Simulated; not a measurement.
## Screened interactions in PrO2 (Fm-3m)

How strongly is the local Coulomb interaction screened in PrO2 (Fm-3m)?

Method: non-magnetic LDA, then constrained RPA, plane waves, PAW.

The database entry behind the starting cell differs from later determinations by our own check (0.1 to 0.3 % short, probably kX units), so it need not match the best structure at ambient conditions.

## Step 1: Starting point

Symmetry: Fm-3m, No. 225, cubic system. The conventional cell has a = 5.381 Å, b = 5.381 Å, c = 5.381 Å, α = 90.00°, β = 90.00°, γ = 90.00°. Nearest to Pr lie 8 O at 2.33 Å. O has 4 Pr at 2.33 Å nearest. Farther neighbours and most contacts between anions are not listed.

The cell and positions come from the Crystallography Open Database and are kept as given unless a step says otherwise. The program's search for lower electronic states was switched off, so nothing shows that the state found is the lowest. Spin-orbit coupling is left out unless a step names it. The default PAW set here is soft_2. Its files were made with PBE.

## Step 2: LDA bands and orbital weights

This step: DFT, LDA, plane waves, PAW.

File input.yaml:

```yaml
crystal:
  lattice:
    - [-2.6905, -2.6905, 0.0]
    - [-2.6905, 0.0, -2.6905]
    - [0.0, -2.6905, -2.6905]
  atoms:
    - { symbol: Pr, position: [0.0, 0.0, 0.0] }
    - { symbol: O, position: [0.25, 0.25, 0.25] }
    - { symbol: O, position: [0.75, 0.75, 0.75] }
kpoints:
  mp_grid: { grid: [12, 12, 12] }
  band_path:
    path:
      - [[0.0, 0.0, 0.0], [0.5, 0.0, 0.5], [0.625, 0.25, 0.625]]
      - [[0.375, 0.375, 0.75], [0.0, 0.0, 0.0], [0.5, 0.5, 0.5], [0.5, 0.25, 0.75], [0.5, 0.0, 0.5]]
    npoints: 10
hamiltonian:
  xc: lda
scf:
  occupations: { method: gaussian, width: 0.08 }
  n_extra_bands: 21
  max_iter: 150
  lower_state_search: "off"
output:
  eigenvalues: true
  fatbands: true
  write_density: true
  write_potential: true
  elf: true
  volumetric_format: npy
```

The run is started by

```console
dft run input.yaml --threads 8 --pin off --max-ram 14745MiB --backend cpu --events-out ev --progress --plain --runs-dir out
```

Numbers of over 12 decimals in the logs are rounded to 6 here.

What it wrote:

```text
Pr: projections on atomic orbitals take those of the free atom [Kr 4d10] 4f3 5s2 5p6 5d0 6s2, of charge +0.00 (hamiltonian.pseudopotentials.projection_atoms); the dataset's partial waves leave at most 1.4e-3 of an orbital's norm unspanned inside its sphere
scf.n_extra_bands = 21 over 13 filled bands (N_el = 25.0): the run solves 34 bands
Engine: dft, aarch64-unknown-linux-gnu
Pseudopotentials: kind: paw
Pseudopotential: Pr, paw, valence charge 13, recommended cutoff 420 eV (normal), Pr.paw
Pseudopotential: O, paw, valence charge 6, recommended cutoff 420 eV (normal), O.paw
Functional definition: SPW92
  exchange = slater_x
  correlation = pw_c
Crystal: 3 atoms, lattice volume = 38.952 Å³
Basis set: ecut = 420 eV, 749 PW (Γ)
Bands: 34, of which v1, the nominal top of the filled ones, is band 13 counted from 1 (12 counted from 0)
Symmetry: 48 space group operations
Space group: Fm-3m (ITA 225), of the structure as read, at distance tolerance 3.4e-5 Å
k-points: 72 of 1728
Non-local potential: Pr, projectors of the file, l = 0: 3, l = 1: 2, l = 2: 2, l = 3: 3
Non-local potential: O, projectors of the file, l = 0: 2, l = 1: 2, l = 2: 1
PAW form: soft (Blöchl's): semilocal exchange-correlation on the pseudo side does not see the compensation charge
PAW frozen core: Pr, regenerated for the run's functional, and the local potential with it (the file was generated under x = pbe(κ = 0.804, μ = 0.219515), c = pbe(β = 0.066725))
PAW frozen core: O, regenerated for the run's functional, and the local potential with it (the file was generated under x = pbe(κ = 0.804, μ = 0.219515), c = pbe(β = 0.066725))
PAW one-centre angular grid: Pr, 590 points (default); XC on 64 Gauss nodes
PAW one-centre angular grid: O, 110 points (default); XC on 64 Gauss nodes
Initial density: superposition of atomic densities (neutral atoms: chi_scale 0, normalization atom), corrected by the library's trained network
Initial wavefunctions: pseudopotential atomic-orbital guess
Functional: x = slater, c = lda
SCF iter   1: F=—  HF=-7867.460809 eV  |F-HF|=—  |Δ(HF+E_count)|=         —  Δρ=3.66e-2  dr2=5.47e-1  ethr=1.77e-3  ⟨swp⟩=5.1  Hψ=11620  notcnv=0  defer=258
preconditioner: auto → LDOS  [metal: Δε(μ)=0.003 eV  Ē_g=19.744 eV  σ=0.080 eV  W_gap=0.02  n_scr=14 (ndim 8)  ℏωp=28.5 eV  f_vac=0.039  D(μ)=16.88/eV (n_scr^D=458)  β→1.0]
SCF iter   2: F=—  HF=-7867.617050 eV  |F-HF|=—  |Δ(HF+E_count)|=   1.56e-1  Δρ=6.19e-2  dr2=1.40e0  ethr=1.77e-3  ⟨swp⟩=2.4  Hψ=4340  notcnv=0  defer=742  recentre
SCF iter   3: F=—  HF=-7867.410441 eV  |F-HF|=—  |Δ(HF+E_count)|=   2.07e-1  Δρ=2.22e-3  dr2=1.45e-3  ethr=1.77e-3  ⟨swp⟩=2.3  Hψ=3362  notcnv=0  defer=729
SCF iter   4: F=—  HF=-7867.410245 eV  |F-HF|=—  |Δ(HF+E_count)|=   1.96e-4  Δρ=8.33e-4  dr2=2.59e-4  ethr=5.80e-6  ⟨swp⟩=2.1  Hψ=2416  notcnv=0  defer=741
SCF iter   5: F=—  HF=-7867.410241 eV  |F-HF|=—  |Δ(HF+E_count)|=   4.64e-6  Δρ=2.32e-4  dr2=2.27e-5  ethr=1.03e-6  ⟨swp⟩=1.0  Hψ=1705  notcnv=0  defer=741
SCF iter   6: F=—  HF=-7867.410238 eV  |F-HF|=—  |Δ(HF+E_count)|=   2.59e-6  Δρ=3.90e-5  dr2=7.19e-7  ethr=9.08e-8  ⟨swp⟩=1.4  Hψ=2529  notcnv=0  defer=736
SCF iter   7: F=—  HF=-7867.410238 eV  |F-HF|=—  |Δ(HF+E_count)|=   4.90e-8  Δρ=2.55e-5  dr2=2.65e-7  ethr=4.00e-10  ⟨swp⟩=7.2  Hψ=11512  notcnv=0
SCF iter   8: F=-7867.410238 eV  HF=-7867.410238 eV  |F-HF|=3.66e-8  |Δ(HF+E_count)|=   1.80e-8  Δρ=9.20e-6  dr2=3.69e-8  ethr=4.00e-10  ⟨swp⟩=2.0  Hψ=3664  notcnv=0
SCF 1 converged in 8 iterations: F = -7867.410238 eV  dr2 = 3.69e-8
  greatest PAW one-centre occupation: 0.966 electrons in one spin orbital (limit 2), on the Pr atom at site 0 (counted from 0), in its partial waves of l = 0
NSCF: frozen V_eff on 62 k-points
SCF converged after 8 iterations
Free energy (F): -7867.410238 eV
Harris-Foulkes:  -7867.410238 eV  (|F-HF|=3.66e-8)
Internal energy: -7867.356556 eV  (E = F + TS)
E sigma→0 (E₀):  -7867.383397 eV
Entropy (-TS):   -0.053682 eV (-17.894 meV/atom)
Fermi energy:    12.549541 eV
--- Per-component energies (eV) ---
  E_band       = 30.943473
  E_kinetic    = 711.281743
  E_local      = -1049.187431  (includes V_loc(G=0)·N_el)
  E_nonlocal   = 140.147726
  E_hartree    = 368.598929
  E_xc         = -376.844957
  E_vxc        = -444.047926  (∫ρ·V_xc dr)
  E_paw        = -5743.931068  (= ΣΔE_a)
  E_vpaw       = -64.454378  (= ΣTr[D̂ρ^β])
  E_aug_tail   = 0.005029  (compensation charges beyond the density's cutoff)
  E_ewald      = -1918.190864
  E_core_change = 0.764336  (= ΣΔE_core)
  E_smearing   = -0.053682  (= −TS)
  E_closure    = 0.000000  (closes the sum)
  Σ components = -7867.410238   (vs F -7867.410238, Δ=0.00e0)
--- Band table (eV; the first three rows and the last of 72) ---
  k-point 0: bands = [... 9 lower, 10.2030, 10.2030, 10.2030, 12.7151, 12.7151, 12.7151, 12.9363, 13.4620, ... 17 higher]
  k-point 1: bands = [... 9 lower, 10.1339, 10.1764, 10.1764, 12.7106, 12.7106, 12.7157, 12.9460, 13.3944, ... 17 higher]
  k-point 2: bands = [... 9 lower, 9.9656, 10.1083, 10.1083, 12.6958, 12.6958, 12.7172, 12.9739, 13.2295, ... 17 higher]
  k-point 71: bands = [... 9 lower, 9.7287, 10.0845, 10.2044, 12.5549, 12.6393, 12.6393, 12.8563, 12.8617, ... 17 higher]
```

Wall time 1.6 s (8 threads of Arm Neoverse V1, shared host); peak memory 0.42 GiB; 9.6 s of CPU time.

The column dr2 measures how far the density is from self-consistency, as an energy; F and HF (Harris–Foulkes) agree once it is small.

The electronic bands at the labelled points (eV, zero at the Fermi level):

| point | band 9 | band 10 | band 11 | band 12 | band 13 | band 14 | band 15 | band 16 |
| --- | --- | --- | --- | --- | --- | --- | --- | --- |
| Γ | -5.61 | -2.35 | -2.35 | -2.35 | 0.17 | 0.17 | 0.17 | 0.39 |
| halfway | -4.23 | -4.06 | -2.01 | -2.01 | 0.03 | 0.19 | 0.19 | 0.37 |
| X | -3.02 | -2.47 | -2.47 | -2.36 | -0.09 | 0.05 | 0.05 | 0.21 |
| halfway | -3.04 | -2.66 | -2.41 | -2.30 | -0.03 | 0.04 | 0.06 | 0.21 |
| U | -3.12 | -3.09 | -2.50 | -2.02 | 0.01 | 0.08 | 0.08 | 0.22 |
| jump to K | -3.12 | -3.09 | -2.50 | -2.02 | 0.01 | 0.08 | 0.08 | 0.22 |
| halfway | -3.91 | -3.30 | -2.91 | -1.89 | 0.06 | 0.13 | 0.20 | 0.45 |
| Γ | -5.61 | -2.35 | -2.35 | -2.35 | 0.17 | 0.17 | 0.17 | 0.39 |
| halfway | -4.30 | -2.76 | -2.52 | -2.52 | 0.12 | 0.12 | 0.17 | 0.40 |
| L | -3.08 | -2.99 | -2.57 | -2.57 | -0.07 | 0.07 | 0.07 | 0.17 |
| halfway | -3.89 | -2.85 | -2.67 | -1.95 | -0.02 | 0.07 | 0.15 | 0.18 |
| W | -2.82 | -2.82 | -2.47 | -2.35 | 0.01 | 0.09 | 0.09 | 0.31 |
| halfway | -2.97 | -2.60 | -2.47 | -2.35 | 0.01 | 0.03 | 0.07 | 0.21 |
| X | -3.02 | -2.47 | -2.47 | -2.36 | -0.09 | 0.05 | 0.05 | 0.21 |

Of the projections kept (Pr 5d, Pr 4f, O 2p), the largest for each band there; the rest of the weight can lie on other orbitals:

| point | band 9 | band 10 | band 11 | band 12 | band 13 | band 14 | band 15 | band 16 |
| --- | --- | --- | --- | --- | --- | --- | --- | --- |
| Γ | O 2p 0.69 | O 2p 0.67 | O 2p 0.67 | O 2p 0.67 | Pr 4f 0.99 | Pr 4f 0.99 | Pr 4f 0.99 | Pr 4f 0.91 |
| X | O 2p 0.76 | O 2p 0.86 | O 2p 0.86 | O 2p 0.66 | Pr 4f 0.99 | Pr 4f 0.99 | Pr 4f 0.99 | Pr 4f 0.95 |
| U | O 2p 0.79 | O 2p 0.74 | O 2p 0.69 | O 2p 0.89 | Pr 4f 0.98 | Pr 4f 0.94 | Pr 4f 0.99 | Pr 4f 0.94 |
| K | O 2p 0.79 | O 2p 0.74 | O 2p 0.69 | O 2p 0.89 | Pr 4f 0.98 | Pr 4f 0.94 | Pr 4f 0.99 | Pr 4f 0.94 |
| Γ | O 2p 0.69 | O 2p 0.67 | O 2p 0.67 | O 2p 0.67 | Pr 4f 0.99 | Pr 4f 0.99 | Pr 4f 0.99 | Pr 4f 0.91 |
| L | O 2p 0.78 | O 2p 0.91 | O 2p 0.71 | O 2p 0.71 | Pr 4f 0.99 | Pr 4f 0.99 | Pr 4f 0.99 | Pr 4f 0.99 |

ELF in the ac plane of a cell with a along [110], b along [-110] and c along [001] of the cube at fractional y = 0.000, with atoms of Pr and O within 0.2 Å of it. It is the smooth field of the valence electrons, not physical close to the nuclei.

Ten even steps from '0' (0.02) to '9' (0.85), each cell a mean:
```
798223238978952332598
995478745999736885479
642787873465348878436
003875883000169569610
004898983000268899610
002467641000135775300
000111100000001111000
000233320000012332100
003688863000157887410
004887884000269879610
213875883122268569512
964688953798547898358
996357537999844663499
588311138857961111697
```
Columns run along a (7.6 Å), rows up along c (5.4 Å), edges of the conventional cell, whose origin can differ from the input's. Atoms in or near the plane, at fractional coordinates: Pr at (0.50, 0.00), Pr at (0.00, 0.00), O at (0.75, 0.75), O at (0.25, 0.75), O at (0.75, 0.25), O at (0.25, 0.25).

Electrostatic potential energy in the ac plane of a cell with a along [110], b along [-110] and c along [001] of the cube at fractional y = 0.000, with atoms of Pr and O within 0.2 Å of it. With pseudopotentials it is smooth inside the atoms' cores, unlike the true potential.

Ten even steps from '0' (-38 eV) to '9' (16 eV), each cell a mean:
```
103899973010168998610
126886886211478778741
678831388766885115886
899710279989994004999
999953599999997337999
999998999999999999999
999999999999999999999
999999999999999999999
999986899999999779999
999831389999995116999
889710279888994004988
457853587544687337864
015898985100379998720
203799973021158998501
```
Columns run along a (7.6 Å; values clipped at the 3rd and 97th percentile), rows up along c (5.4 Å), edges of the conventional cell, whose origin can differ from the input's. Atoms in or near the plane, at fractional coordinates: Pr at (0.50, 0.00), Pr at (0.00, 0.00), O at (0.75, 0.75), O at (0.25, 0.75), O at (0.75, 0.25), O at (0.25, 0.25).

## Step 3: Constrained RPA: Pr f, bands v1 to c6, 6×6×6 mesh, medium accuracy

Constrained RPA screens the interaction with every transition except those inside the target bands, which a later many-body model would treat itself.

This step: constrained RPA on LDA, plane waves, PAW.

input.yaml, the sections that differ from step 2:

```yaml
kpoints:
  mp_grid: { grid: [12, 12, 12] }
output:
  crpa:
    kmesh: [6, 6, 6]
    target_bands: [v1, c6]
    projections: [{ species: Pr, l: f, shell: 4 }]
  local_orbitals:
    kmesh: [6, 6, 6]
    orbitals: [{ species: Pr, l: f, shell: 4 }]
    window: { bands: [v1, c6] }
    seedname: lo
# crystal, hamiltonian, scf: as in step 2
```

What it wrote:

```text
[...]
Crystal: 3 atoms, lattice volume = 38.952 Å³
Basis set: ecut = 420 eV, 749 PW (Γ)
Bands: 34, of which v1, the nominal top of the filled ones, is band 13 counted from 1 (12 counted from 0)
Symmetry: 48 space group operations
[...]
k-points: 72 of 1728
[...]
SCF iter   1: F=—  HF=-7867.460808 eV  |F-HF|=—  |Δ(HF+E_count)|=         —  Δρ=3.66e-2  dr2=5.47e-1  ethr=1.77e-3  ⟨swp⟩=5.1  Hψ=11620  notcnv=0  defer=258
[...]
SCF iter   8: F=-7867.410238 eV  HF=-7867.410238 eV  |F-HF|=3.65e-8  |Δ(HF+E_count)|=   1.80e-8  Δρ=9.20e-6  dr2=3.68e-8  ethr=4.00e-10  ⟨swp⟩=2.0  Hψ=3664  notcnv=0
SCF 1 converged in 8 iterations: F = -7867.410238 eV  dr2 = 3.68e-8
[...]
NSCF: frozen V_eff on 19 k-points
[...]
cRPA screening: q 1/216
cRPA screening: q 2/216
cRPA screening: q 10/216 (q-point 3)
cRPA screening: q 18/216 (q-point 4)
cRPA screening: q 22/216 (q-point 8)
cRPA screening: q 28/216 (q-point 9)
cRPA screening: q 52/216 (q-point 10)
cRPA screening: q 76/216 (q-point 11)
cRPA screening: q 100/216 (q-point 12)
cRPA screening: q 112/216 (q-point 15)
cRPA screening: q 118/216 (q-point 16)
cRPA screening: q 142/216 (q-point 17)
cRPA screening: q 154/216 (q-point 22)
cRPA screening: q 157/216 (q-point 52)
cRPA screening: q 181/216 (q-point 53)
cRPA screening: q 205/216 (q-point 59)
SCF converged after 8 iterations
Free energy (F): -7867.410238 eV
[...]
Internal energy: -7867.356556 eV  (E = F + TS)
E sigma→0 (E₀):  -7867.383397 eV
Entropy (-TS):   -0.053682 eV (-17.894 meV/atom)
Fermi energy:    12.549541 eV
[...]
--- Band table (eV; the first three rows and the last of 72) ---
  k-point 0: bands = [... 9 lower, 10.2030, 10.2030, 10.2030, 12.7151, 12.7151, 12.7151, 12.9363, 13.4620, ... 17 higher]
  k-point 1: bands = [... 9 lower, 10.1339, 10.1764, 10.1764, 12.7106, 12.7106, 12.7157, 12.9460, 13.3944, ... 17 higher]
  k-point 2: bands = [... 9 lower, 9.9656, 10.1083, 10.1083, 12.6958, 12.6958, 12.7172, 12.9739, 13.2295, ... 17 higher]
  k-point 71: bands = [... 9 lower, 9.7287, 10.0845, 10.2044, 12.5549, 12.6393, 12.6393, 12.8563, 12.8617, ... 17 higher]
--- cRPA (band scheme, projected local orbitals): target bands 13..19 (1-based), 7 Wannier function(s), 6×6×6 mesh, 38 bands' worth read of 43 solved, ecut_chi 136.0 eV, v(q+G=0) probe_charge, pair densities all_electron ---
  bands read: the sum over 38 bands ends inside a degenerate multiplet in 11 slots, whose members it reads at an even weight; the widest, k=0: bands 38 to 40 (counted from 1) at 1/3 each
  χ-basis size per q: N_G = 136..150
  window electrons = 1.0000, filled by tetrahedron_uncorrected; constrained ε̄⁻¹(q = 0, 0) head = 0.124151; min gauge Gram eig = 0.6519
  Kanamori averages over each shell's own Wannier functions (sites counted from 0, functions from 1):
    Site 0, 4F, 7 of 7 f orbitals (Wannier functions 1, 2, 3, 4, 5, 6, 7; wannier90's mr 1, 2, 3, 4, 5, 6, 7):
      screened: U = 3.2658 eV, U' = 2.2499 eV, J = 0.4763 eV
      screened f-shell averages: U_bar = F0 = 2.3951 eV, J_bar = 0.6214 eV
      screened, to within: U = 8.0e-3 eV, U' = 8.0e-3 eV, J = 7.6e-4 eV
      screened f-shell averages, to within: U_bar = 6.7e-3 eV, J_bar = 9.9e-4 eV
      bare: V = 24.0388 eV, V' = 22.6302 eV, J = 0.6471 eV
      bare f-shell averages: V_bar = F0 = 22.8314 eV, J_bar = 0.8484 eV
  Hermiticity witness max|P − P†| over intra, direct and exchange elements: 2.13e-14 eV (screened), 7.11e-15 eV (bare)
  Reality witness max|Im| over intra, direct and exchange elements: 2.20e-17 eV (screened), 8.52e-19 eV (bare)
```

It took 4.1 min on 8 threads; peak memory 0.77 GiB.

This step gave:

| Item | Value |
| --- | --- |
| U | 3.266 eV |
| U prime (inter-orbital) | 2.250 eV |
| J | 0.4763 eV |
| bare V | 24.04 eV |
| bare J | 0.6471 eV |
| stated bound on U | 0.007957 eV |
| U over bare V | 0.1359 |
| electrons in the window | 1.000 |
| head of the constrained inverse dielectric matrix | 0.1242 |
| least eigenvalue of the projection's overlap | 0.6519 |
| target functions | 7 |
| bands in the sums | 38 |
| r.m.s. miss of the model bands | 0.001066 eV |
| width of the target bands | 1.219 eV |
| weight of the projected orbitals in the window | 0.8840 |

On the Pr f shell, screening brings the on-site interaction from 24.0 eV down to U = 3.27 eV.

Kanamori averages over each shell's functions. Crpa shells, by row:

| site | element | shell | orbitals | U (eV) | U' (eV) | J (eV) | bare V (eV) | bare V' (eV) | bare J (eV) | bound on U (eV) |
| --- | --- | --- | --- | --- | --- | --- | --- | --- | --- | --- |
| 1 | Pr | 4F | 7 | 3.266 | 2.25 | 0.4763 | 24.04 | 22.63 | 0.6471 | 0.007957 |

Density-density elements U_iijj, eV. U matrix, by row:

| orbital | Pr1 fz3 | Pr1 fxz2 | Pr1 fyz2 | Pr1 fz(x2-y2) | Pr1 fxyz | Pr1 fx(x2-3y2) | Pr1 fy(3x2-y2) |
| --- | --- | --- | --- | --- | --- | --- | --- |
| Pr1 fz3 | 3.166 | 2.586 | 2.586 | 2.303 | 2.122 | 1.915 | 1.915 |
| Pr1 fxz2 | 2.586 | 3.465 | 2.294 | 2.406 | 2.214 | 2.008 | 2.028 |
| Pr1 fyz2 | 2.586 | 2.294 | 3.465 | 2.406 | 2.214 | 2.028 | 2.008 |
| Pr1 fz(x2-y2) | 2.303 | 2.406 | 2.406 | 3.173 | 2.269 | 2.345 | 2.345 |
| Pr1 fxyz | 2.122 | 2.214 | 2.214 | 2.269 | 2.665 | 2.177 | 2.177 |
| Pr1 fx(x2-3y2) | 1.915 | 2.008 | 2.028 | 2.345 | 2.177 | 3.463 | 2.902 |
| Pr1 fy(3x2-y2) | 1.915 | 2.028 | 2.008 | 2.345 | 2.177 | 2.902 | 3.463 |

Exchange elements U_ijji, eV. J matrix, by row:

| orbital | Pr1 fz3 | Pr1 fxz2 | Pr1 fyz2 | Pr1 fz(x2-y2) | Pr1 fxyz | Pr1 fx(x2-3y2) | Pr1 fy(3x2-y2) |
| --- | --- | --- | --- | --- | --- | --- | --- |
| Pr1 fz3 | - | 0.334 | 0.334 | 0.747 | 0.662 | 0.378 | 0.378 |
| Pr1 fxz2 | 0.334 | - | 0.598 | 0.507 | 0.443 | 0.453 | 0.464 |
| Pr1 fyz2 | 0.334 | 0.598 | - | 0.507 | 0.443 | 0.464 | 0.453 |
| Pr1 fz(x2-y2) | 0.747 | 0.507 | 0.507 | - | 0.312 | 0.588 | 0.588 |
| Pr1 fxyz | 0.662 | 0.443 | 0.443 | 0.312 | - | 0.531 | 0.531 |
| Pr1 fx(x2-3y2) | 0.378 | 0.453 | 0.464 | 0.588 | 0.531 | - | 0.281 |
| Pr1 fy(3x2-y2) | 0.378 | 0.464 | 0.453 | 0.588 | 0.531 | 0.281 | - |

Projected local orbitals of the target window. The electronic bands at the labelled points (eV, zero at the Fermi level; # counts the bands kept):

| point | #1 | #2 | #3 | #4 |
| --- | --- | --- | --- | --- |
| Γ | 0.17 | 0.17 | 0.17 | 0.39 |
| halfway | 0.03 | 0.19 | 0.19 | 0.37 |
| X | -0.09 | 0.05 | 0.05 | 0.21 |
| halfway | -0.03 | 0.04 | 0.06 | 0.21 |
| U | 0.01 | 0.08 | 0.08 | 0.22 |
| jump to K | 0.01 | 0.08 | 0.08 | 0.22 |
| halfway | 0.06 | 0.13 | 0.20 | 0.45 |
| Γ | 0.17 | 0.17 | 0.17 | 0.39 |
| halfway | 0.12 | 0.12 | 0.17 | 0.40 |
| L | -0.07 | 0.07 | 0.07 | 0.17 |
| halfway | -0.02 | 0.07 | 0.15 | 0.18 |
| W | 0.00 | 0.09 | 0.09 | 0.31 |
| halfway | 0.01 | 0.03 | 0.07 | 0.21 |
| X | -0.09 | 0.05 | 0.05 | 0.21 |

The same for Kohn-Sham, solved directly:

| point | #1 | #2 | #3 | #4 |
| --- | --- | --- | --- | --- |
| Γ | 0.17 | 0.17 | 0.17 | 0.39 |
| X | -0.09 | 0.05 | 0.05 | 0.21 |
| U | 0.01 | 0.08 | 0.08 | 0.22 |
| K | 0.01 | 0.08 | 0.08 | 0.22 |
| Γ | 0.17 | 0.17 | 0.17 | 0.39 |
| L | -0.07 | 0.07 | 0.07 | 0.17 |
| W | 0.01 | 0.09 | 0.09 | 0.31 |
| X | -0.09 | 0.05 | 0.05 | 0.21 |

The first set of electronic bands as a text plot (rows in eV):

```
    1.1 |            ****                                   *****
    1.1 |           *    **                              ***
    1.0 |
    1.0 |         **       *                            *
    0.9 |**                          ****              *
    0.9 | **                *       **   *            *
    0.8 |   *    *                ***    **         **
    0.8 |  * **              **     *      *    ****
    0.7 |                      * ***      * *******
    0.6 |      **               * **          *    **
    0.6 |   *                    *         * *      *
    0.5 |      **               **          *        *
    0.5 |    **  *******        **                   **        **
    0.4 |   ***        ********** **       *          **     ***
    0.4 |***   *        *           ******* *          **   * *
    0.3 |                *   ***                        ** ***
    0.3 |       *         *****              *           ***
    0.2 |        ***      ***                           *   **
    0.2 | *******   ******  **********    **************      ***
    0.1 |***     *         * **************** *      ****
    0.1 |   ***   ***   *****    *           *****************
    0.0 |      *     *****     **              *            *****
    0.0 |       *      ** *****                       ******  *
   -0.1 |        ******                         ******         **
         Γ           X  U|K            Γ         L        W     X
```

Onsite levels, by row:

| orbital | level less Fermi level (eV) |
| --- | --- |
| Pr1 fz3 | 0.3095 |
| Pr1 fxz2 | 0.2553 |
| Pr1 fyz2 | 0.2553 |
| Pr1 fz(x2-y2) | 0.2228 |
| Pr1 fxyz | 0.7593 |
| Pr1 fx(x2-3y2) | 0.277 |
| Pr1 fy(3x2-y2) | 0.277 |

Largest distinct elements between sites. Hoppings, by row:

| from | to | cell | distance (Å) | t (eV) |
| --- | --- | --- | --- | --- |
| Pr1 fy(3x2-y2) | Pr1 fy(3x2-y2) | 0 0 -1 | 3.805 | 0.0558 |
| Pr1 fy(3x2-y2) | Pr1 fz3 | -1 1 0 | 3.805 | 0.0508 |
| Pr1 fyz2 | Pr1 fxz2 | 1 0 0 | 3.805 | 0.0485 |
| Pr1 fxz2 | Pr1 fxz2 | 0 -1 1 | 3.805 | 0.0471 |
| Pr1 fz3 | Pr1 fz3 | 1 -1 0 | 3.805 | 0.0439 |
| Pr1 fyz2 | Pr1 fy(3x2-y2) | 1 0 -1 | 3.805 | 0.0429 |
| Pr1 fz(x2-y2) | Pr1 fz(x2-y2) | 1 0 0 | 3.805 | -0.0379 |
| Pr1 fz3 | Pr1 fz3 | 1 -1 -1 | 5.381 | 0.0365 |
| Pr1 fz3 | Pr1 fxyz | 1 0 0 | 3.805 | -0.0344 |
| Pr1 fxz2 | Pr1 fz(x2-y2) | -1 0 1 | 3.805 | 0.032 |
| Pr1 fx(x2-3y2) | Pr1 fyz2 | -1 0 0 | 3.805 | -0.0293 |
| Pr1 fxyz | Pr1 fy(3x2-y2) | -1 0 1 | 3.805 | -0.0272 |

(Part 1 of 2 ends here.)

[Paths, hosts, dates, memory and timing lines, banners, echoed tables and standing remarks are left out of the program output.]

[Logs are printed without paths, hosts, clocks, repeated set-up lines and the standing remarks that a program may print on its own settings, such as how far it seeks lower states.]

[Runs of the session that timed out or met a known fault of the program may be left out.]

[Hosts, paths, dates, database ids (printed as entryN), source tags and the programs' standing remarks are cut or masked in the printed files.]
